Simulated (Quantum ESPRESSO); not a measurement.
## ZrO2 (Cubic zirconia): the LO frequency by hand

Wanted: the LO mode of ZrO2 (Cubic zirconia) from the TO mode and the field response.

Calculated with Quantum ESPRESSO 7.5; DFT LDA, scalar-relativistic, plane waves, PseudoDojo norm-conserving pseudopotentials.

The database entry behind the starting cell differs from later determinations by our own check (about 0.5 % short), so it need not match the best structure at ambient conditions.

### 1. The relaxed structure

Symmetry: Fm-3m, No. 225, cubic system. The conventional cell has a = 5.024 Å, b = 5.024 Å, c = 5.024 Å, α = 90.00°, β = 90.00°, γ = 90.00°. Nearest to Zr lie 8 O at 2.18 Å. O has 4 Zr at 2.18 Å nearest. Farther neighbours and most contacts between anions are not listed.

Structure file:

```cif
data_structure
_symmetry_space_group_name_H-M 'P 1'
_symmetry_Int_Tables_number 1
_cell_length_a 3.5527
_cell_length_b 3.5527
_cell_length_c 3.5527
_cell_angle_alpha 60.000
_cell_angle_beta 60.000
_cell_angle_gamma 60.000
_cell_volume 31.71
loop_
_atom_site_label
_atom_site_type_symbol
_atom_site_fract_x
_atom_site_fract_y
_atom_site_fract_z
_atom_site_occupancy
Zr1 Zr 0.00000 0.00000 0.00000 1
O2 O 0.75000 0.75000 0.75000 1
O3 O 0.25000 0.25000 0.25000 1
```

This is the cell after its relaxation at this level of theory, not the database cell from which that began.

### 2. What the response run gave

A linear-response run on the relaxed cell, with the response to an electric field; only its zone-centre results are used. Cutoff 84 Ry, k mesh 8×8×8.

What it wrote:

```text
[banners, grids, parts of the stress and lines that vanish by symmetry left out]
Program PHONON v.7.5
     Reading xml data from directory:

[...]
Exchange-correlation= PW
                           (   1   4   0   0   0   0   0)
[...]
kinetic-energy cut-off    =      84.0000  Ry
     charge density cut-off    =     336.0000  Ry
     convergence threshold     =      1.0E-18
[...]
Exchange-correlation= PW
                           (   1   4   0   0   0   0   0)
[...]
q = (   0.0000000   0.0000000   0.0000000 )
     49 Sym.Ops. (with q -> -q+G )
     G cutoff =  767.2360  (  22219 G-vectors)     FFT grid: ( 40, 40, 40)
     number of k points=    29
[...]
Mode symmetry, O_h (m-3m)  point group:
[...]
Dielectric constant
[...]
End of electric fields calculation
          Dielectric constant in cartesian axis
          (       5.770386386       0.000000000       0.000000000 )
          (       0.000000000       5.770386386       0.000000000 )
          (       0.000000000       0.000000000       5.770386386 )
          Effective charges (d Force / dE) in cartesian axis without acoustic sum rule applied (asr)
           atom    1  Zr    Mean Z*:        5.74223
      Ex  (        5.74223        0.00000        0.00000 )
      Ey  (        0.00000        5.74223        0.00000 )
      Ez  (        0.00000        0.00000        5.74223 )
           atom    2  O     Mean Z*:       -2.87101
      Ex  (       -2.87101       -0.00000       -0.00000 )
      Ey  (       -0.00000       -2.87101       -0.00000 )
      Ez  (       -0.00000       -0.00000       -2.87101 )
           atom    3  O     Mean Z*:       -2.87101
      Ex  (       -2.87101       -0.00000       -0.00000 )
      Ey  (        0.00000       -2.87101        0.00000 )
      Ez  (       -0.00000        0.00000       -2.87101 )
          Effective charges Sum: Mean:        0.00020
[...]
Effective charges (d Force / dE) in cartesian axis with asr applied:
           atom    1  Zr    Mean Z*:        5.74216
[...]
atom    2  O     Mean Z*:       -2.87108
[...]
atom    3  O     Mean Z*:       -2.87108
[...]
Representation #   1 modes #   1   2   3
[...]
End of self-consistent calculation
     Convergence has been achieved
     Representation #   2 modes #   4   5   6
[...]
End of self-consistent calculation
     Convergence has been achieved
     Representation #   3 modes #   7   8   9
[...]
End of self-consistent calculation
     Convergence has been achieved
[...]
Dielectric constant in cartesian axis
          (       5.770386386       0.000000000       0.000000000 )
          (       0.000000000       5.770386386       0.000000000 )
          (       0.000000000       0.000000000       5.770386386 )
          Effective charges (d Force / dE) in cartesian axis without acoustic sum rule applied (asr)
           atom    1  Zr    Mean Z*:        5.74223
      Ex  (        5.74223        0.00000        0.00000 )
      Ey  (        0.00000        5.74223        0.00000 )
      Ez  (        0.00000        0.00000        5.74223 )
           atom    2  O     Mean Z*:       -2.87101
      Ex  (       -2.87101       -0.00000       -0.00000 )
      Ey  (       -0.00000       -2.87101       -0.00000 )
      Ez  (       -0.00000       -0.00000       -2.87101 )
           atom    3  O     Mean Z*:       -2.87101
      Ex  (       -2.87101       -0.00000       -0.00000 )
      Ey  (        0.00000       -2.87101        0.00000 )
      Ez  (       -0.00000        0.00000       -2.87101 )
          Effective charges Sum: Mean:        0.00020
[...]
Effective charges (d Force / dE) in cartesian axis with asr applied:
           atom    1  Zr    Mean Z*:        5.74216
[...]
atom    2  O     Mean Z*:       -2.87108
[...]
atom    3  O     Mean Z*:       -2.87108
[...]
q = (    0.000000000   0.000000000   0.000000000 )
[...]
freq (    1) =       0.039040 [THz] =       1.302230 [cm-1]
     freq (    2) =       0.039040 [THz] =       1.302230 [cm-1]
     freq (    3) =       0.039040 [THz] =       1.302230 [cm-1]
     freq (    4) =       7.944399 [THz] =     264.996637 [cm-1]
     freq (    5) =       7.944399 [THz] =     264.996637 [cm-1]
     freq (    6) =       7.944399 [THz] =     264.996637 [cm-1]
     freq (    7) =      17.472163 [THz] =     582.808635 [cm-1]
     freq (    8) =      17.472163 [THz] =     582.808635 [cm-1]
     freq (    9) =      17.472163 [THz] =     582.808635 [cm-1]
[...]
Mode symmetry, O_h (m-3m)  point group:
     freq (   1-   3) =          1.3  [cm-1]   --> T_1u G_15  G_4- I
     freq (   4-   6) =        265.0  [cm-1]   --> T_1u G_15  G_4- I
     freq (   7-   9) =        582.8  [cm-1]   --> T_2g G_25' G_5+ R

   JOB DONE.
```

| quantity | value |
| --- | --- |
| cell volume Ω (Å³) | 31.708 |
| mass of Zr (u) | 91.224 |
| mass of O (u) | 15.999 |
| Born charge of Zr, raw (e) | 5.742 |
| Born charge of O, raw (e) | -2.871 |
| ε∞ | 5.770 |
| ω(TO) after the sum rule (cm⁻¹) | 265.0 |

### 3. The calculation

The charges must sum to zero over the cell; taking off their mean, 0.000 e, leaves Z* = 5.742 e on Zr. In the polar mode Zr moves against the two O, so the reduced mass is μ = 91.22 × 32.00 / 123.22 = 23.689 u.

A longitudinal wave builds up a field that adds to the restoring force: ω(LO)² = ω(TO)² + 4π Z*² / (μ Ω ε∞), in Hartree atomic units. With μ = 43182 electron masses and Ω = 213.98 bohr³ the second term is 7.7711e-06 Ha², or 374327 cm⁻² (1 Ha = 219474.6 cm⁻¹).

So ω(LO) = √(70214 + 374327) = 666.7 cm⁻¹, and by the Lyddane-Sachs-Teller relation ε₀ = ε∞ (ω(LO)/ω(TO))² = 36.53.

### 4. Check against the program

The analysis program adds the same non-analytic term to the full matrix, here for q along (1 0 0).

What it wrote:

```text
[banners, grids, parts of the stress and lines that vanish by symmetry left out]
[banner, memory and clock lines left out]
Program DYNMAT v.7.5

     Reading Dynamical Matrix from file g.dyn
     ...Force constants read
     ...epsilon and Z* read

     Polarizability (A^3 units)
     multiply by 0.386081 for Clausius-Mossotti correction
        12.036806    0.000000    0.000000
         0.000000   12.036806    0.000000
         0.000000    0.000000   12.036806

     IR activities are in (D/A)^2/amu units

# mode   [cm-1]    [THz]      IR
    1     -0.00   -0.0000    0.0000
    2     -0.00   -0.0000    0.0000
[...]
8    582.80   17.4719    0.0000
    9    666.74   19.9885   32.1126

[end of the log left out, with the tail of the file of modes that dynmat.x writes under the same name]
```

ε₀ comes from the program's run without a direction of q.

| quantity | by hand | program |
| --- | --- | --- |
| ω(LO) (cm⁻¹) | 666.7 | 666.7 |
| ε₀ | 36.53 | 36.53 |

### 5. Results

```json
{
  "TO mode": "265.0 cm⁻¹",
  "LO mode": "666.7 cm⁻¹",
  "static dielectric constant": "36.53"
}
```

What this shows: The LO mode of ZrO2 (Cubic zirconia) lies at 667 cm⁻¹, 402 cm⁻¹ above the TO mode; the formula meets the program within 0.1 cm⁻¹, as it must for a cubic crystal with one polar mode. ω(LO)² − ω(TO)² goes with Z*²/ε∞: an error of 5 % in ε∞ would move the LO mode by 13.5 cm⁻¹, and semilocal functionals tend to overestimate ε∞. These are harmonic values at zero temperature, at the volume of this functional, for the structure held cubic; stability elsewhere in the zone is no part of this calculation.

Measured cost of this study's runs, whether or not they are used above (LDA, ZrO2, 3 atoms, k-mesh 8×8×8, cutoff 84 Ry), on shared hosts:

| program | run | hardware | runs | wall time |
| --- | --- | --- | --- | --- |
| Quantum ESPRESSO's pw.x | SCF | 4 MPI ranks of Intel Xeon 6975P-C (Granite Rapids) | 1 | 5.9 s |
| Quantum ESPRESSO's ph.x | phonons by linear response | 4 MPI ranks of Intel Xeon 6975P-C (Granite Rapids) | 1 | 1.7 min |
| Quantum ESPRESSO's dynmat.x | zone-centre modes, IR and Raman | 1 thread of Intel Xeon 6975P-C (Granite Rapids) | 2 | 0.63 to 0.64 s each |

Each time is that of one step. Some steps read the files of earlier runs, which need not all be listed here.

[Host names and launcher messages were left out of these logs when they were recorded.]

[Logs are printed without paths, hosts, clocks, repeated set-up lines and the standing remarks that a program may print on its own settings, such as how far it seeks lower states.]

[Hosts, paths, dates, database ids (printed as entryN), source tags and the programs' standing remarks are cut or masked in the printed files.]
